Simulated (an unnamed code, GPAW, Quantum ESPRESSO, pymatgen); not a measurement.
# GeS: is the PBE cell converged?

A determination of GeS (Zeitschrift fuer Kristallographie, Kristallgeometrie, Kristallphysik, Kristallchemie (145,1977-148,1979) 148 295 1978; from the Crystallography Open Database) has the symmetry Pnma by its coordinates and, in the standard setting, a = 10.4810 Å, b = 3.6460 Å, c = 4.2990 Å; the temperature isn't stated. Of 2 other database entries left by a screen for date, conditions and known doubts (one for each paper, copies merged, outliers from papers on other subjects dropped), 1 agrees within 0.3 % on the edges; their volumes differ by -0.3 to -0.3 %. An edge of 10.494 Å at 300 K is reported in arxiv:2405.14817. The paper may order the axes otherwise. The calculations give a static lattice, without the thermal and zero-point expansion that the measured cell holds, so a cell somewhat smaller than measured can be the better one. Before PBE is judged against this, how far do numerical settings and the program move its result?

Calculated with the unnamed code; plane-wave DFT, scalar-relativistic, without spin-orbit coupling; levels PBE, program as each step says.

## 1. The structure

The structure is orthorhombic, space group Pnma (No. 62). Conventional cell: a = 10.481 Å, b = 3.646 Å, c = 4.299 Å, α = 90.00°, β = 90.00°, γ = 90.00°. Nearest to Ge lie 3 S at 2.44 to 2.45 Å. Nearest to S lie 3 Ge at 2.44 to 2.45 Å. Farther neighbours and most contacts between anions are not listed.

## 2. PBE, the base run

PBE is the base level; it sets the cell against which the other runs are read. The cutoff is 420 eV.

input.yaml

```yaml
crystal:
  lattice:
    - [10.481, 0.0, 0.0]
    - [0.0, 3.646, 0.0]
    - [0.0, 0.0, 4.299]
  atoms:
    - { symbol: Ge, position: [0.1221, 0.25, 0.1277] }
    - { symbol: Ge, position: [0.3779, 0.75, 0.6277] }
    - { symbol: Ge, position: [0.6221, 0.25, 0.3723] }
    - { symbol: Ge, position: [0.8779, 0.75, 0.8723] }
    - { symbol: S, position: [0.8495, 0.25, 0.5023] }
    - { symbol: S, position: [0.6505, 0.75, 0.0023] }
    - { symbol: S, position: [0.3495, 0.25, 0.9977] }
    - { symbol: S, position: [0.1505, 0.75, 0.4977] }
kpoints:
  mp_grid: { grid: [3, 7, 6] }
scf:
  occupations: { method: fermi_dirac, width: 0.05 }
hamiltonian:
  xc: pbe
  pseudopotentials: { kind: paw, paw: { folder: soft_1 } }
relax:
  f_tol: 0.01
  max_steps: 60
  cell: { stress_tol: 0.02 }
output:
  forces: true
  stress: true
  write_density: true
  write_potential: true
  elf: true
  volumetric_format: npy
```

Run with:

```
$ dft run input.yaml --threads 8 --pin off --max-ram 16384MiB --backend cpu --events-out ev --progress --plain --runs-dir out
```

Numbers of over 12 decimals in the logs are rounded to 6 here.

Log:

```text
Engine: dft, aarch64-unknown-linux-gnu
Pseudopotentials: kind: paw
Pseudopotential: Ge, paw, valence charge 14, recommended cutoff 420 eV (normal), soft_1/Ge.paw
Pseudopotential: S, paw, valence charge 6, recommended cutoff 420 eV (normal), soft_1/S.paw
Functional definition: PBE
  parameter kappa = 0.804
  parameter beta = 0.066725
  exchange = pbe_x(kappa = kappa, mu = beta*pi^2/3)
  correlation = pbe_c(beta = beta)
Crystal: 8 atoms, lattice volume = 164.281 Å³
Basis set: ecut = 420 eV, 3225 PW (Γ), exchange–correlation on 144×50×60 points (8 copies of the dense FFT grid, shifted against one another)
Bands: 48, of which v1, the nominal top of the filled ones, is band 40 counted from 1 (39 counted from 0)
Symmetry: 8 space group operations
Space group: Pnma (ITA 62), of the structure as read, at distance tolerance 5.5e-5 Å
k-points: 32 of 126
Non-local potential: Ge, projectors of the file, l = 0: 2, l = 1: 2, l = 2: 3, l = 3: 1
Non-local potential: S, projectors of the file, l = 0: 2, l = 1: 2, l = 2: 1
PAW form: soft (Blöchl's): semilocal exchange-correlation on the pseudo side does not see the compensation charge
PAW one-centre angular grid: Ge, 590 points (default); XC on 64 Gauss nodes
PAW one-centre angular grid: S, 110 points (default); XC on 64 Gauss nodes
Initial density: superposition of atomic densities (chi_scale 0.1, normalization cell, long waves kept (reshape's long-wave potential 0.02 eV rms))
Initial wavefunctions: pseudopotential atomic-orbital guess
Functional: x = pbe(κ = 0.804, μ = 0.219515), c = pbe(β = 0.066725)
SCF iter   1: F=—  HF=-20790.547912 eV  |F-HF|=—  |Δ(HF+E_count)|=         —  Δρ=2.99e-2  dr2=1.22e0  ethr=3.10e-3  ⟨swp⟩=6.8  Hψ=6257  notcnv=0
preconditioner: auto → Resta (q_TF=auto, 2.420 Å⁻¹)  ε∞=3.0  [insulator: Δε(μ)=1.199 eV  Ē_g=18.527 eV  σ=0.050 eV  W_gap=1.00  n_scr=44 (ndim 8)  ℏωp=25.9 eV  f_vac=0.000  D(μ)=0.00/eV (n_scr^D=0)  ε∞_Penn≈3.0]
SCF iter   2: F=—  HF=-20790.323479 eV  |F-HF|=—  |Δ(HF+E_count)|=   2.24e-1  Δρ=1.56e-2  dr2=3.13e-1  ethr=1.52e-3  ⟨swp⟩=2.0  Hψ=1978  notcnv=0  defer=70
SCF iter   3: F=—  HF=-20790.290810 eV  |F-HF|=—  |Δ(HF+E_count)|=   3.27e-2  Δρ=2.70e-3  dr2=1.04e-2  ethr=3.92e-4  ⟨swp⟩=3.2  Hψ=2944  notcnv=0  defer=70
SCF iter   4: F=—  HF=-20790.288091 eV  |F-HF|=—  |Δ(HF+E_count)|=   2.72e-3  Δρ=1.07e-3  dr2=1.65e-3  ethr=1.30e-5  ⟨swp⟩=2.0  Hψ=2746  notcnv=0  defer=70
SCF iter   5: F=—  HF=-20790.288637 eV  |F-HF|=—  |Δ(HF+E_count)|=   5.45e-4  Δρ=3.29e-4  dr2=1.68e-4  ethr=2.06e-6  ⟨swp⟩=2.0  Hψ=2746  notcnv=0  defer=70
SCF iter   6: F=—  HF=-20790.288755 eV  |F-HF|=—  |Δ(HF+E_count)|=   1.18e-4  Δρ=1.20e-4  dr2=2.07e-5  ethr=2.09e-7  ⟨swp⟩=3.0  Hψ=2746  notcnv=0  defer=70
SCF iter   7: F=—  HF=-20790.288950 eV  |F-HF|=—  |Δ(HF+E_count)|=   1.95e-4  Δρ=2.81e-5  dr2=1.50e-6  ethr=2.59e-8  ⟨swp⟩=2.0  Hψ=2176  notcnv=0  defer=70
SCF iter   8: F=-20790.288951 eV  HF=-20790.288951 eV  |F-HF|=6.43e-8  |Δ(HF+E_count)|=   1.27e-6  Δρ=6.58e-6  dr2=5.68e-8  ethr=1.25e-10  ⟨swp⟩=8.1  Hψ=10470  notcnv=0
SCF 1 converged in 8 iterations: F = -20790.288951 eV  dr2 = 5.68e-8
  greatest PAW one-centre occupation: 0.998 electrons in one spin orbital (limit 2), on the Ge atom at site 3 (counted from 0), in its partial waves of l = 2
relax step   1: F+E_penalty+E_count = -20790.28895132 eV  Δ(F+E_penalty+E_count) = +0.000e0 eV  max|allowed force component| = 1.177e-1 eV/Å  Δτ_max = 0.0000 Å  P = +2.450 GPa  Ω = 164.281 Å³  (8 SCF iters, dr2 threshold 1.00e-7 eV, accepted)
[... from here on, the SCF cycles and remarks between the steps are left out ...]
relax step   2: F+E_penalty+E_count = -20790.33725530 eV  Δ(F+E_penalty+E_count) = -4.830e-2 eV  max|allowed force component| = 1.083e-1 eV/Å  Δτ_max = 0.0760 Å  P = -0.188 GPa  Ω = 179.472 Å³  energy of the carried Pulay correction = -2.410e-3 eV  (6 SCF iters, dr2 threshold 8.00e-7 eV, accepted)
relax step   3: F+E_penalty+E_count = -20790.34754369 eV  Δ(F+E_penalty+E_count) = -1.029e-2 eV  max|allowed force component| = 2.670e-2 eV/Å  Δτ_max = 0.0628 Å  P = -0.122 GPa  Ω = 176.873 Å³  energy of the carried Pulay correction = -2.013e-3 eV  (6 SCF iters, dr2 threshold 8.00e-7 eV, accepted)
relax step   4: F+E_penalty+E_count = -20790.35011657 eV  Δ(F+E_penalty+E_count) = -2.573e-3 eV  max|allowed force component| = 9.337e-3 eV/Å  Δτ_max = 0.0353 Å  P = +0.041 GPa  Ω = 176.174 Å³  energy of the carried Pulay correction = -1.905e-3 eV  (6 SCF iters, dr2 threshold 1.36e-7 eV, accepted)
relax step   5: F+E_penalty+E_count = -20790.35020853 eV  Δ(F+E_penalty+E_count) = -9.196e-5 eV  max|allowed force component| = 3.688e-3 eV/Å  Δτ_max = 0.0062 Å  P = -0.003 GPa  Ω = 176.207 Å³  energy of the carried Pulay correction = -1.910e-3 eV  (6 SCF iters, dr2 threshold 9.55e-9 eV, accepted)
relax step   6: F+E_penalty+E_count = -20790.35253905 eV  Δ(F+E_penalty+E_count) = -2.331e-3 eV  max|allowed force component| = 3.288e-3 eV/Å  Δτ_max = 0.0000 Å  P = +0.005 GPa  Ω = 176.207 Å³  stress off target by 2.38e-2 GPa  SCF on the basis re-selected at this cell (its energy is not comparable with the rows above)  (6 SCF iters)
relax step   7: F+E_penalty+E_count = -20790.35254250 eV  Δ(F+E_penalty+E_count) = -3.453e-6 eV  max|allowed force component| = 1.041e-3 eV/Å  Δτ_max = 0.0015 Å  P = +0.001 GPa  Ω = 176.254 Å³  energy of the carried Pulay correction = -6.806e-6 eV  (5 SCF iters, dr2 threshold 1.42e-9 eV, accepted)
relax step   8: F+E_penalty+E_count = -20790.35255201 eV  Δ(F+E_penalty+E_count) = -9.510e-6 eV  max|allowed force component| = 1.044e-3 eV/Å  Δτ_max = 0.0000 Å  P = +0.001 GPa  Ω = 176.254 Å³  stress off target by 9.17e-3 GPa  SCF on the basis re-selected at this cell (its energy is not comparable with the rows above)  (5 SCF iters)
basis re-selected at this cell: Δ(F+E_penalty+E_count) = -9.510e-6 eV, ΔP = -0.000 GPa vs the last step (what re-selecting the basis moved, of the pressure what is left beyond the Pulay correction that the steps carried, after the strain that the cell walked since its last selection, with what the two solves' SCF thresholds leave and, on support functions, any second-order correction that the steps lacked; it is no m [...]
SCF converged after 5 iterations
Free energy (F): -20790.352552 eV
Harris-Foulkes:  -20790.352552 eV  (|F-HF|=7.28e-12)
Internal energy: -20790.352552 eV  (E = F + TS)
E sigma→0 (E₀):  -20790.352552 eV
Entropy (-TS):   -0.000000 eV (-0.000 meV/atom)
Fermi energy:    7.264705 eV
--- Per-component energies (eV) ---
  E_band       = -665.536009
  E_kinetic    = 782.837760
  E_local      = -9700.985880  (includes V_loc(G=0)·N_el)
  E_nonlocal   = 989.227817
  E_hartree    = 4506.015274
  E_xc         = -641.514625
  E_vxc        = -588.724078  (∫ρ·V_xc dr)
  E_paw        = -10462.411798  (= ΣΔE_a)
  E_vpaw       = -1159.922153  (= ΣTr[D̂ρ^β])
  E_aug_tail   = 0.000061  (compensation charges beyond the density's cutoff)
  E_ewald      = -6263.521160
  E_smearing   = -0.000000  (= −TS)
  E_closure    = -0.000000  (closes the sum)
  Σ components = -20790.352552   (vs F -20790.352552, Δ=0.00e0)
--- Forces (eV/Å), atoms counted from 1 ---
  atom   1  Ge    -0.00071460    -0.00000000     0.00104436
  atom   2  Ge     0.00071460    -0.00000000     0.00104436
  atom   3  Ge    -0.00071460     0.00000000    -0.00104436
  atom   4  Ge     0.00071460     0.00000000    -0.00104436
  atom   5  S      0.00072879    -0.00000000     0.00086930
  atom   6  S     -0.00072879    -0.00000000     0.00086930
  atom   7  S      0.00072879     0.00000000    -0.00086930
  atom   8  S     -0.00072879     0.00000000    -0.00086930
  max |Σ_I F_I| component: 4.34e-19 eV/Å
--- Stress (GPa, compression-positive) ---
        0.009169      -0.000000       0.000000
       -0.000000      -0.007550      -0.000000
        0.000000      -0.000000       0.000021
  P = ⅓ Tr σ = 0.0005 GPa (0.005 kbar)
--- Band table (eV; the first three rows and the last of 32) ---
  k-point 0: bands = [... 36 lower, 5.0786, 5.8130, 5.8889, 6.6684, 7.9067, 9.2198, 9.4021, 9.6100, ... 4 higher]
  k-point 1: bands = [... 36 lower, 5.1600, 5.4197, 6.1791, 6.5296, 8.0703, 8.9905, 9.4169, 9.4927, ... 4 higher]
  k-point 2: bands = [... 36 lower, 5.0436, 6.1170, 6.1951, 6.5247, 8.2635, 8.6800, 8.7795, 9.1650, ... 4 higher]
  k-point 31: bands = [... 36 lower, 5.0316, 5.0316, 5.4730, 5.4730, 9.4517, 9.4517, 9.9099, 9.9099, ... 4 higher]
--- Relaxed structure (6 steps of the walk, 6 accepted, 2 SCFs on fresh bases) ---
  F+E_penalty+E_count = -20790.35255201 eV   max|allowed force component| = 1.044e-3 eV/Å   (the final SCF, on the basis selected at the relaxed cell)
  cell:  # Å, volume = 176.2537 Å³
    - [10.790043, 0, 0]
    - [0, 3.668855, 8.485958843132796e-18]
    - [0, 1.0005797330397118e-17, 4.452300]
  atoms:
    - { symbol: Ge, position: [0.126096, 0.250000, 0.134319] }
    - { symbol: Ge, position: [0.373904, 0.750000, 0.634319] }
    - { symbol: Ge, position: [0.626096, 0.250000, 0.365681] }
    - { symbol: Ge, position: [0.873904, 0.750000, 0.865681] }
    - { symbol: S, position: [0.847043, 0.250000, 0.503220] }
    - { symbol: S, position: [0.652957, 0.750000, 0.00321992] }
    - { symbol: S, position: [0.347043, 0.250000, 0.996780] }
    - { symbol: S, position: [0.152957, 0.750000, 0.496780] }
```

The job ended after 17 s (8 threads of Arm Neoverse V2, shared host; peak memory 0.78 GiB).

Step by step:

```tsv
step	energy less that of the first step (eV)	largest force component (eV/Å)	pressure (GPa)	volume (Å³)
1	0.0000	0.1177	2.45	164.28
2	-0.0483	0.1084	-0.19	179.47
3	-0.0586	0.0267	-0.12	176.87
4	-0.0612	0.0093	0.04	176.17
5	-0.0613	0.0037	0.00	176.21
6*	-0.0636	0.0033	0.01	176.21
7	-0.0636	0.0010	0.00	176.25
8*	-0.0636	0.0010	0.00	176.25
```

Relaxation steps marked * repeat the geometry before them on a plane-wave basis chosen anew for their cell, so energy and pressure can jump there.

The run keeps the 8 symmetry operations that it works with, so distortions that break them were not tested.

```tsv
conventional cell, symmetrised	before	after	change
a (Å)	10.481	10.790	+2.9 %
b (Å)	3.646	3.669	+0.6 %
c (Å)	4.299	4.452	+3.6 %
volume (Å³/atom)	20.54	22.03	+7.3 %
```

The atoms that moved most (Å, as changes of fractional coordinates times the final cell):

```tsv
atom	dx	dy	dz	length
Ge3	0.043	0.000	-0.029	0.052
Ge2	-0.043	0.000	0.029	0.052
Ge1	0.043	0.000	0.029	0.052
Ge4	-0.043	0.000	-0.029	0.052
S7	-0.027	0.000	-0.004	0.027
S8	0.027	0.000	-0.004	0.027
S6	0.027	0.000	0.004	0.027
S5	-0.027	0.000	0.004	0.027
```

Final coordinates:

```xyz
8
Lattice="10.7900 0.0000 0.0000 0.0000 3.6689 0.0000 0.0000 0.0000 4.4523" Properties=species:S:1:pos:R:3 pbc="T T T"
Ge    1.3606    0.9172    0.5980
Ge    4.0344    2.7516    2.8242
Ge    6.7556    0.9172    1.6281
Ge    9.4295    2.7516    3.8543
S     9.1396    0.9172    2.2405
S     7.0454    2.7516    0.0143
S     3.7446    0.9172    4.4380
S     1.6504    2.7516    2.2118
```

Conventional cell: a = 10.7900 Å (+2.95 %), b = 3.6689 Å (+0.63 %), c = 4.4523 Å (+3.57 %); volume 22.032 Å³ an atom.

PBE: volume error +7.3 %.

## 3. PBE, cutoff 300 eV

This run takes the base input with another plane-wave cutoff. Stress converges more slowly with the basis than energy does, so cells feel a low cutoff first.

Changes to input.yaml since step 2:

```diff
@@ -28,5 +28,3 @@
   stress: true
-  write_density: true
-  write_potential: true
-  elf: true
-  volumetric_format: npy
+basis:
+  ecutwfc: 300
```

Log:

```text
Warning: basis.ecutwfc = 300 eV is below the records' recommended 420 eV, and the density's cutoff is lower with it unless basis.ecutrho_ratio is high enough to keep the records' density cutoff: compare with a run at a higher cutoff
[...]
Crystal: 8 atoms, lattice volume = 164.281 Å³
[...]
atoms:
    - { symbol: Ge, position: [0.126334, 0.250000, 0.133930] }
    - { symbol: Ge, position: [0.373666, 0.750000, 0.633930] }
    - { symbol: Ge, position: [0.626334, 0.250000, 0.366070] }
    - { symbol: Ge, position: [0.873666, 0.750000, 0.866070] }
    - { symbol: S, position: [0.847251, 0.250000, 0.502276] }
    - { symbol: S, position: [0.652749, 0.750000, 0.00227564] }
    - { symbol: S, position: [0.347251, 0.250000, 0.997724] }
    - { symbol: S, position: [0.152749, 0.750000, 0.497724] }
[key lines of the parts left out:]
SCF converged after 6 iterations
Free energy (F): -20790.069823 eV
Fermi energy:    7.246291 eV
P = ⅓ Tr σ = 0.0034 GPa (0.034 kbar)
```

The job ended after 25 s (8 threads; peak memory 0.61 GiB).

Conventional cell: a = 10.8031 Å (+3.07 %), b = 3.6776 Å (+0.87 %), c = 4.4403 Å (+3.29 %); volume 22.051 Å³ an atom.

PBE, cutoff 300 eV: volume error +7.4 %, against +7.3 % for PBE; the edges move by 0.27 % at most.

## 4. PBE, cutoff 600 eV

This run takes the base input with another plane-wave cutoff. Stress converges more slowly with the basis than energy does, so cells feel a low cutoff first.

Changes to input.yaml since step 3:

```diff
@@ -29,2 +29,2 @@
 basis:
-  ecutwfc: 300
+  ecutwfc: 600
```

Log:

```text
[...]
Crystal: 8 atoms, lattice volume = 164.281 Å³
Basis set: ecut = 600 eV, 5495 PW (Γ), exchange–correlation on 180×60×72 points (8 copies of the dense FFT grid, shifted against one another)
Bands: 48, of which v1, the nominal top of the filled ones, is band 40 counted from 1 (39 counted from 0)
Symmetry: 8 space group operations
[...]
k-points: 32 of 126
[...]
atoms:
    - { symbol: Ge, position: [0.126163, 0.250000, 0.134057] }
    - { symbol: Ge, position: [0.373837, 0.750000, 0.634057] }
    - { symbol: Ge, position: [0.626163, 0.250000, 0.365943] }
    - { symbol: Ge, position: [0.873837, 0.750000, 0.865943] }
    - { symbol: S, position: [0.846954, 0.250000, 0.503550] }
    - { symbol: S, position: [0.653046, 0.750000, 0.00354995] }
    - { symbol: S, position: [0.346954, 0.250000, 0.996450] }
    - { symbol: S, position: [0.153046, 0.750000, 0.496450] }
[key lines of the parts left out:]
SCF converged after 6 iterations
Free energy (F): -20790.357360 eV
Fermi energy:    7.259253 eV
P = ⅓ Tr σ = -0.0036 GPa (-0.036 kbar)
```

Elapsed: 16 s, on 8 threads; peak memory 1.1 GiB; 2 min of CPU time.

Conventional cell: a = 10.7936 Å (+2.98 %), b = 3.6682 Å (+0.61 %), c = 4.4541 Å (+3.61 %); volume 22.044 Å³ an atom.

PBE, cutoff 600 eV: volume error +7.3 %, against +7.3 % for PBE; the edges move by 0.04 % at most.

## 5. PBE, k-mesh 4×9×8

This run takes the base input with another k-mesh, to see whether the cell has converged in Brillouin-zone sampling.

Changes to input.yaml since step 4:

```diff
@@ -15,3 +15,3 @@
 kpoints:
-  mp_grid: { grid: [3, 7, 6] }
+  mp_grid: { grid: [4, 9, 8] }
 scf:
@@ -28,3 +28 @@
   stress: true
-basis:
-  ecutwfc: 600
```

Log:

```text
[...]
Crystal: 8 atoms, lattice volume = 164.281 Å³
Basis set: ecut = 420 eV, 3225 PW (Γ), exchange–correlation on 144×50×60 points (8 copies of the dense FFT grid, shifted against one another)
Bands: 48, of which v1, the nominal top of the filled ones, is band 40 counted from 1 (39 counted from 0)
Symmetry: 8 space group operations
[...]
k-points: 75 of 288
[...]
atoms:
    - { symbol: Ge, position: [0.125959, 0.25, 0.135011] }
    - { symbol: Ge, position: [0.374041, 0.750000, 0.635011] }
    - { symbol: Ge, position: [0.625959, 0.25, 0.364989] }
    - { symbol: Ge, position: [0.874041, 0.750000, 0.864989] }
    - { symbol: S, position: [0.847083, 0.25, 0.502874] }
    - { symbol: S, position: [0.652917, 0.750000, 0.00287387] }
    - { symbol: S, position: [0.347083, 0.25, 0.997126] }
    - { symbol: S, position: [0.152917, 0.750000, 0.497126] }
[key lines of the parts left out:]
SCF converged after 6 iterations
Free energy (F): -20790.352933 eV
Fermi energy:    7.276205 eV
P = ⅓ Tr σ = 0.0016 GPa (0.016 kbar)
```

The job ended after 33 s (8 threads; peak memory 0.96 GiB).

Conventional cell: a = 10.7825 Å (+2.88 %), b = 3.6672 Å (+0.58 %), c = 4.4567 Å (+3.67 %); volume 22.028 Å³ an atom.

PBE, k-mesh 4×9×8: volume error +7.3 %, against +7.3 % for PBE; the edges move by 0.10 % at most.

[end of part 1 of 2]

[Logs are printed without paths, hosts, clocks, repeated set-up lines and the standing remarks that a program may print on its own settings, such as how far it seeks lower states.]

[Hosts, paths, dates, database ids (printed as entryN), source tags and the programs' standing remarks are cut or masked in the printed files.]

[Quantum ESPRESSO's closing line is left out.]

[This study's Quantum ESPRESSO runs used version 7.5.]
